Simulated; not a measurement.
# Magnetic state of MnSe from several starts, part 2 of 2

Wanted: the moments of MnSe and the energy of each order that was tried.

Plane-wave spin-polarised DFT; first run at PBEsol with U = 4 eV on Mn d; each input names its own settings.

So far, largest site moment (μB): step 2 (start 1: ferro +) 4.56; step 3 (run 2 (antiferro q=(0,1/2,1/2) +−)) 4.53; step 4 (order 3, typed as antiferro q=(0,0,1/2) +−) 4.46.

The database entry behind the starting cell differs from later determinations by our own check (about 0.4 % short), so it need not match the best structure at ambient conditions.

## Step 5: Start 4: antiferro q=(0,1/2,1/2) +−

Level of this step: PBEsol with U = 4 eV on Mn d; plane-wave spin-polarised DFT, collinear, default PAW files, self-consistent single point.

An open shell under U can end in several orbital states, so this order is run again from the occupation matrices of the lowest run so far.

The input, input.yaml:

```yaml
crystal:
  lattice:
    - [0.0, 2.72, 2.72]
    - [5.44, 0.0, 5.44]
    - [5.44, 2.72, 2.72]
  atoms:
    - { symbol: Mn, position: [0.0, 0.0, 0.0], spin: 4.5 }
    - { symbol: Mn, position: [0.0, 0.5, 0.0], spin: -4.5 }
    - { symbol: Se, position: [0.5, 0.0, 0.5] }
    - { symbol: Se, position: [0.5, 0.5, 0.5] }
magnetization:
  spin_polarized: true
kpoints:
  mp_grid: { grid: [8, 4, 8] }
hamiltonian:
  xc: pbesol
  hubbard:
    occupation_matrices:
      a0_more:
        matrix:
          - [0.9914, 0.0002, 0.0002, 0.0, -0.0003]
          - [0.0002, 0.9975, 0.0, 0.0003, 0.0]
          - [0.0002, 0.0, 0.9975, -0.0003, 0.0]
          - [0.0, 0.0003, -0.0003, 0.9914, 0.0]
          - [-0.0003, 0.0, 0.0, 0.0, 0.9975]
      a0_less:
        matrix:
          - [0.1223, -0.0005, -0.0005, 0.0, 0.001]
          - [-0.0005, 0.0242, 0.0, -0.0008, 0.0]
          - [-0.0005, 0.0, 0.0242, 0.0008, 0.0]
          - [0.0, -0.0008, 0.0008, 0.1223, 0.0]
          - [0.001, 0.0, 0.0, 0.0, 0.0242]
    sites:
      - { site: 0, l: d, u_eff: 4.0, starting_ns: [{ spin: up, occupation_matrix: a0_more }, { spin: down, occupation_matrix: a0_less }] }
      - { site: 1, l: d, u_eff: 4.0, starting_ns: [{ spin: up, occupation_matrix: a0_less }, { spin: down, occupation_matrix: a0_more }] }
scf:
  occupations: { method: fermi_dirac, width: 0.1 }
  lower_state_search: "off"
checkpoint:
  write: ground.run
  compress: false
  write_wavefunctions: false
  write_every: 100000
```

Run with:

```bash
$ dft run input.yaml --threads 4 --pin off --max-ram 8192MiB --backend cpu --events-out ev --progress --plain --runs-dir out
```

Numbers of over 12 decimals in the logs are rounded to 6 here.

The log of the run:

```text
[...]
Crystal: 4 atoms, lattice volume = 80.495 Å³
Basis set: ecut = 420 eV, 1539 PW (Γ)
Bands: 43, of which v1, the nominal top of the filled ones, is band 31 counted from 1 (30 counted from 0)
Symmetry: 2 space group operations
k-points: 132 of 256
[...]
Starting moments: Σ|m| = 9 μB on 2 of 4 sites
[...]
Free energy (F): -18585.261408 eV
[...]
Internal energy: -18585.257917 eV  (E = F + TS)
E sigma→0 (E₀):  -18585.259663 eV
Entropy (-TS):   -0.003491 eV (-0.873 meV/atom)
Fermi energy:    11.156903 eV
[...]
--- Specified on-site occupations, and those of the state reported ---
  electrons in the specified blocks: 10.5850 specified, 10.5239 found
[...]
Occupation matrices written to <dir>
[key lines of the parts left out:]
SCF converged after 12 iterations
Magnetization: 0.0000 μB (31.0000 up, 31.0000 down)
```

The job ended after 11 s (4 threads of Arm Neoverse V2, shared host; peak memory 0.92 GiB; 42 s of CPU time).

The run ends antiferromagnetic, with moments up to 4.53 μB, 4.63 meV an atom below the first run in free energy.

It ends on the same state as the earlier run of this order.

## Step 6: Order 5, typed as ferro +

An open shell under U can end in several orbital states, so this order is run again from the occupation matrices of the lowest run so far.

Changes to input.yaml since step 5:

```diff
@@ -3,8 +3,6 @@
     - [0.0, 2.72, 2.72]
-    - [5.44, 0.0, 5.44]
-    - [5.44, 2.72, 2.72]
+    - [2.72, 0.0, 2.72]
+    - [2.72, 2.72, 0.0]
   atoms:
     - { symbol: Mn, position: [0.0, 0.0, 0.0], spin: 4.5 }
-    - { symbol: Mn, position: [0.0, 0.5, 0.0], spin: -4.5 }
-    - { symbol: Se, position: [0.5, 0.0, 0.5] }
     - { symbol: Se, position: [0.5, 0.5, 0.5] }
@@ -13,3 +11,3 @@
 kpoints:
-  mp_grid: { grid: [8, 4, 8] }
+  mp_grid: { grid: [8, 8, 8] }
 hamiltonian:
@@ -34,3 +32,2 @@
       - { site: 0, l: d, u_eff: 4.0, starting_ns: [{ spin: up, occupation_matrix: a0_more }, { spin: down, occupation_matrix: a0_less }] }
-      - { site: 1, l: d, u_eff: 4.0, starting_ns: [{ spin: up, occupation_matrix: a0_less }, { spin: down, occupation_matrix: a0_more }] }
 scf:
```

The log of the run:

```text
[...]
Crystal: 2 atoms, lattice volume = 40.247 Å³
Basis set: ecut = 420 eV, 749 PW (Γ)
Bands: 22, of which v1, the nominal top of the filled ones, is band 16 counted from 1 (15 counted from 0)
Symmetry: 4 space group operations
k-points: 150 of 512
[...]
Starting moments: Σ|m| = 4.5 μB on 1 of 2 sites
[...]
Free energy (F): -9292.621447 eV
[...]
Internal energy: -9292.618968 eV  (E = F + TS)
E sigma→0 (E₀):  -9292.620208 eV
Entropy (-TS):   -0.002479 eV (-1.240 meV/atom)
Fermi energy:    11.213456 eV
[...]
--- Specified on-site occupations, and those of the state reported ---
  electrons in the specified blocks: 5.2925 specified, 5.2542 found
[...]
Occupation matrices written to <dir>
[key lines of the parts left out:]
SCF converged after 11 iterations
Magnetization: 4.9999 μB (18.0000 up, 13.0000 down)
```

The job ended after 4.2 s (4 threads; peak memory 0.49 GiB).

The run ends ferromagnetic, with moments up to 4.56 μB.

It ends on the same state as the earlier run of this order.

## Step 7: The states side by side

Lowest of the starts tried; no proof of the ground state. Ranking, by row:

```
               typed order        final state  order kept  energy over the lowest (meV an atom)  energy (meV a magnetic atom)  largest moment (μB)  net moment (μB a cell)  atoms
  antiferro q=(0,0,1/2) +-  antiferromagnetic         yes                                     0                             0                4.465                       0      4
antiferro q=(0,1/2,1/2) +-  antiferromagnetic         yes                                 14.15                         28.29                4.531                       0      4
                   ferro +      ferromagnetic         yes                                 18.77                         37.55                4.557                       5      2
```

## Step 8: Check by the couplings

Couplings from a run on the lowest state (constrained moments), the nearest shells, then any above a tenth of the largest J:

```
 pair  distance (Å)  mean J (meV)  range within the shell (meV)
Mn–Mn          3.85        0.0628                         0.036
Mn–Mn          5.44         -1.84                             0
Mn–Mn          6.66        -0.144                         0.021
Mn–Mn          7.69        -0.312                         0.022
Mn–Mn          8.60       -0.0982                             0
Mn–Mn          9.42       -0.0333                        0.0059
Mn–Mn         10.18        3.1e-4                             0
```

With E = −Σ J e·e over ordered pairs, summed pair by pair out to 10.88 Å, the orders cost (meV a magnetic atom):

```
               typed order  self-consistent  from the couplings
  antiferro q=(0,0,1/2) +-              0.0                 0.0
antiferro q=(0,1/2,1/2) +-             28.3                20.9
                   ferro +             37.5                27.6
```

## Step 9: Outcome

| Property | Result |
| --- | --- |
| lowest state found | antiferromagnetic (typed antiferro q=(0,0,1/2) +−) |
| largest site moment in that state | 4.46 μB |
| net moment a cell in that state | 0 μB |
| next state | antiferromagnetic, 28.3 meV a magnetic atom higher |

What this shows: Of the runs that finished, the antiferromagnetic state from the start «antiferro q=(0,0,1/2) +−» lies lowest, with moments up to 4.46 μB, 28 meV a magnetic atom below the next, another antiferromagnetic state. The moments on Mn change by no more than 3 % between the orders, so they keep their size. The couplings rank the orders as the self-consistent runs do; the largest miss is 9.94 meV, on an order at 37.5 meV.

What this leaves open: Only 3 distinct end states were reached, which is no proof of the ground state: further patterns and wavevectors are not in the ranking. The cell is a database entry; whether it is the phase that this substance takes at low temperature was not checked, so the results belong to this structure alone. The program's own search for lower states was off in the run that this rests on.

[Logs and program files are shortened in this print: banners, set-up blocks, solver, clock and traceback lines can be left out without a mark of their own.]

[Logs are printed without paths, hosts, clocks, repeated set-up lines and the standing remarks that a program may print on its own settings, such as how far it seeks lower states.]

[Hosts, paths, dates, database ids (printed as entryN), source tags and the programs' standing remarks are cut or masked in the printed files.]

[Where a cell is said to come from a database of computed structures, the database is the Materials Project.]
